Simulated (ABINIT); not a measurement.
# A GW chain in ABINIT: PbI2 (P-3m1), part 3 of 3

How does a plane-wave GW calculation on PbI2 (P-3m1) run from the first input to the gap?

ABINIT 10.8.3; PBE and many-body steps on it, plane waves. Known limits of the many-body steps: not at the basis limit; no spin-orbit coupling; coarse k mesh.

So far. Step 4 (Empty states on the mesh, 3×3×2 mesh, 133 bands): On this mesh the gap is 2.234 eV. Step 5 (Screening, 3×3×2 mesh, 121 bands, screening to 98 eV): Local fields lower ε∞ by 19 %. On a Γ-centred mesh this coarse the value itself is usually too large, while a short band sum pulls it down.

### 6. Self-energy, 3×3×2 mesh, 121 bands, screening to 98 eV

The self-energy is evaluated for the states that the input lists, and the levels follow from it, in one-shot runs by the linearised quasiparticle equation.

This step: G0W0 on PBE, plane waves, norm-conserving pseudopotentials.

Input file run.abi:

```
acell 3*1.0 Angstrom
rprim 
  4.554999999978 0.000000000005 0.000000000000
  -2.277499999993 3.944745714217 0.000000000000
  0.000000000000 0.000000000000 6.977000000000
ntypat 2
znucl 82 53
natom 3
typat 1 2 2
xred 
  0.000000000000 0.000000000000 0.000000000000
  0.333333333333 0.666666666667 0.265000000000
  0.666666666667 0.333333333333 0.735000000000
pp_dirpath "pseudos"
pseudos "Pb.upf, I.upf"
ecut 34
ngkpt 3 3 2
nshiftk 1
shiftk 0 0 0
kptopt 1
chksymbreak 0
istwfk *1
occopt 1
irdwfk 1
optdriver 4
nband 121
gwcalctyp 0
ecutsigx 34
symsigma 1
nkptgw 2
kptgw 
  0.0000000000 0.0000000000 0.5000000000
  0.0000000000 0.0000000000 0.0000000000
bdgw 
  34 39
  34 39
ecuteps 3.6
irdscr 1
ppmodel 1
indata_prefix "in"
outdata_prefix "out"
tmpdata_prefix "tmp"
```

Launch:

```bash
$ OMP_NUM_THREADS=1 mpirun -n 8 abinit run.abi > log
```

Numbers of over 12 decimals in the logs are rounded to 6 here.

Log:

```text
.Version 10.8.3 of ABINIT. v10.8.2 released Aug 2026.

 Symmetries : space group P-3 m 1 (#164); Bravais hP (primitive hexag.)
[... echo of the input left out ...]
== DATASET  1 ==================================================================
-   mpi_nproc: 8, omp_nthreads: 1 (-1 if OMP is not activated)

--- !DatasetInfo
iteration_state: {dtset: 1, }
dimensions: {natom: 3, nkpt: 6, mband: 121, nsppol: 1, nspinor: 1, nspden: 1, mpw: 8051, }
cutoff_energies: {ecut:  34.0, pawecutdg:  -1.0, }
electrons: {nelect:   7.20000000E+01, charge:   0.00000000E+00, occopt:   1.00000000E+00, tsmear:   1.00000000E-02, }

 SIGMA: Calculation of the GW corrections

 Based on a program developped by R.W. Godby, V. Olevano, G. Onida, and L. Reining.
 Incorporated in ABINIT by V. Olevano, G.-M. Rignanese, and M. Torrent.
.Using double precision arithmetic ; gwpc =  8

[... cell and pseudopotentials left out ...]
--------------------------------------------------------------------------------

 ==== K-mesh for the wavefunctions ====
 Number of points in the irreducible wedge :     6
[... list of points left out ...]
 Together with 12 symmetry operations and time-reversal symmetry
 yields    18 points in the full Brillouin Zone.

 ==== Q-mesh for screening function ====
 Number of points in the irreducible wedge :     6
[... list of points left out ...]
 Together with 12 symmetry operations and time-reversal symmetry
 yields    18 points in the full Brillouin Zone.

 vcoul_init : cutoff-mode = AUXILIARY_FUNCTION
 q-points for optical limit:   1
     1)      0.000010    0.000020    0.000030
 setmesh: FFT mesh size selected  =    40x   40x   72
          total number of points  =       115200

 Number of electrons calculated from density =   72.0000; Expected =   72.0000
 average of density, n =  0.085106
 r_s =    1.4103
 omega_plasma =   28.1407 [eV]

 === KS Band Gaps ===
  >>>> For spin  1
   Minimum direct gap =   2.2338 [eV], located at k-point      :   0.0000  0.0000  0.5000
   Fundamental gap    =   2.2338 [eV], Top of valence bands at :   0.0000  0.0000  0.5000
                                       Bottom of conduction at :   0.0000  0.0000  0.5000
 SIGMA fundamental parameters:
 PLASMON POLE MODEL  1
 number of plane-waves for SigmaX                 8051
 number of plane-waves for SigmaC and W            287
 number of plane-waves for wavefunctions          8051
 number of bands                                   121
 number of independent spin polarizations            1
 number of spinorial components                      1
 number of k-points in IBZ                           6
 number of q-points in IBZ                           6
 number of symmetry operations                      12
 number of k-points in BZ                           18
 number of q-points in BZ                           18
 number of frequencies for dSigma/dE                 9
 frequency step for dSigma/dE [eV]                0.25
 number of omega for Sigma on real axis              0
 max omega for Sigma on real axis  [eV]           0.00
 zcut for avoiding poles [eV]                     0.10

 EPSILON^-1 parameters (SCR file):
 dimension of the eps^-1 matrix on file            287
 dimension of the eps^-1 matrix used               287
 number of plane-waves for wavefunctions          8051
 number of bands                                   121
 number of q-points in IBZ                           6
 number of frequencies                               2
 number of real frequencies                          1
 number of imag frequencies                          1

 matrix elements of self-energy operator (all in [eV])

 Perturbative Calculation

--- !SelfEnergy_ee
iteration_state: {dtset: 1, }
kpoint     : [   0.000,    0.000,    0.500, ]
spin       : 1
KS_gap     :    2.234
QP_gap     :    2.987
Delta_QP_KS:    0.753
data: !SigmaeeData |
     Band     E0 <VxcDFT>   SigX SigC(E0)      Z dSigC/dE  Sig(E)    E-E0       E
       34   3.214 -13.619 -16.284   2.184   0.798  -0.254 -14.003  -0.384   2.830
       35   3.214 -13.619 -16.284   2.184   0.798  -0.254 -14.003  -0.384   2.830
       36   3.966 -13.941 -15.803   1.628   0.805  -0.242 -14.129  -0.189   3.777
       37   6.200  -9.978  -6.277  -3.018   0.827  -0.210  -9.414   0.564   6.764
       38   7.163 -10.948  -7.106  -2.936   0.821  -0.218 -10.205   0.743   7.906
       39   7.163 -10.948  -7.106  -2.936   0.821  -0.218 -10.205   0.743   7.906

--- !SelfEnergy_ee
iteration_state: {dtset: 1, }
kpoint     : [   0.000,    0.000,    0.000, ]
spin       : 1
KS_gap     :    3.192
QP_gap     :    4.104
Delta_QP_KS:    0.912
data: !SigmaeeData |
     Band     E0 <VxcDFT>   SigX SigC(E0)      Z dSigC/dE  Sig(E)    E-E0       E
       34   3.037 -13.446 -16.192   2.226   0.797  -0.255 -13.860  -0.414   2.622
       35   3.037 -13.446 -16.192   2.226   0.797  -0.255 -13.860  -0.414   2.622
       36   3.253 -13.539 -16.051   2.110   0.797  -0.255 -13.859  -0.320   2.933
       37   6.445 -10.167  -6.467  -2.982   0.824  -0.214  -9.575   0.592   7.037
       38   7.346 -11.220  -7.300  -2.968   0.819  -0.221 -10.440   0.780   8.126
       39   7.346 -11.220  -7.300  -2.968   0.819  -0.221 -10.440   0.780   8.126

== END DATASET(S) ==============================================================
================================================================================

 -outvars: echo values of variables after computation  --------
           etotal      0.0000000000E+00
            nband         121
             nkpt           6
          spgroup         164
 [... the other variables as echoed above ...]

 Calculation completed.
```

Elapsed: 7.3 s, on 8 MPI ranks of Arm Neoverse V2, shared host; peak memory 1.7 GiB; 58 s of CPU time.

Numbers from this step:

```
G0W0 gap on the points computed              : 2.987 eV
starting gap on the mesh                     : 2.234 eV
k of the valence top                         : 0, 0, 0.5
k of the conduction bottom                   : 0, 0, 0.5
Z at the valence top                         : 0.805
Z at the conduction bottom                   : 0.827
least direct G0W0 gap on the computed points : 2.987 eV
```

The gap on the mesh goes from 2.23 eV to 2.99 eV, a correction of +0.75 eV.

Limits: finite bands, cutoff and mesh; no spin-orbit coupling; coarse k mesh. v1 is the top filled band, c1 the lowest empty one. Levels before and after the correction, in eV, zero at the valence-band top of each column:

```
           conduction bottom  valence top
Kohn-Sham               2.23         0.00
     G0W0               2.99         0.00
```

```csv
,level,energy (eV)
Kohn-Sham,(0 0 0.5) v3-v2,-0.752
Kohn-Sham,(0 0 0.5) v1,0.000
Kohn-Sham,(0 0 0.5) c1,2.234
Kohn-Sham,(0 0 0.5) c2-c3,3.197
G0W0,(0 0 0.5) v3-v2,-0.947
G0W0,(0 0 0.5) v1,0.000
G0W0,(0 0 0.5) c1,2.987
G0W0,(0 0 0.5) c2-c3,4.129
```

### 7. Where the time went

Times are wall times on the hardware named with each run, good to a factor of about two.

```csv
step,time,share,memory (GiB)
ground state,29 s,22 %,0.8
bands along the symmetry lines,32 s,24 %,0.8
empty states on the mesh,39 s,29 %,0.61
screening,27 s,20 %,2.1
self-energy,7.3 s,5 %,1.7
```

### 8. Outcome

| Property | Result |
| --- | --- |
| PBE gap | 2.23 eV, direct |
| G0W0 gap on the mesh | 2.99 eV |
| GW settings | 3×3×2 mesh, 121 bands, screening to 98 eV, Godby-Needs plasmon pole |
| known limits | not at the basis limit; no spin-orbit coupling; coarse k mesh |

What this shows: G0W0 moves the gap on the mesh from 2.23 eV to 2.99 eV (+0.75 eV), with Z of 0.81 and 0.83 at the edges. Local fields lower the RPA ε∞ on this mesh from 7.54 to 6.08; a Γ-centred mesh this coarse tends to raise both, most where the direct gap is narrow, while a short band sum lowers them. Only 2 of the mesh's irreducible points were corrected, so a valley elsewhere could overtake. Bands and cutoff are finite, so the gap is not at the basis limit. The miss can reach some tenths of an eV and take either sign; the mesh is an error of its own. In the G0W0 run levels were corrected at 2 k points alone, so a gap called «on the mesh» is the least over those, and an edge elsewhere would be missed. The 3×3×2 mesh is coarse for this cell, which bears on the long-range parts of exchange and screening. Where an edge is built on 6p states of lead, bismuth or thallium, scalar-relativistic gaps usually stand too wide, by a few tenths to over one eV. The many-body steps are scalar-relativistic: spin-orbit coupling is not in them.

[Paths, hosts, dates, memory and timing lines, banners, echoed tables and standing remarks are left out of the program output.]

[Logs are printed without paths, hosts, clocks, repeated set-up lines and the standing remarks that a program may print on its own settings, such as how far it seeks lower states.]

[Runs of the session that timed out or met a known fault of the program may be left out.]

[Hosts, paths, dates, database ids (printed as entryN), source tags and the programs' standing remarks are cut or masked in the printed files.]

[G0W0 gaps are taken among the corrected bands and points alone; a level outside them can change the order at an edge.]

[Where the unnamed code stands beside ABINIT at settings called matched, ABINIT's density can come from a denser mesh and the files from another edition; pairs whose starting gaps differed by over 0.03 eV were left out, so agreement reads better than it is.]
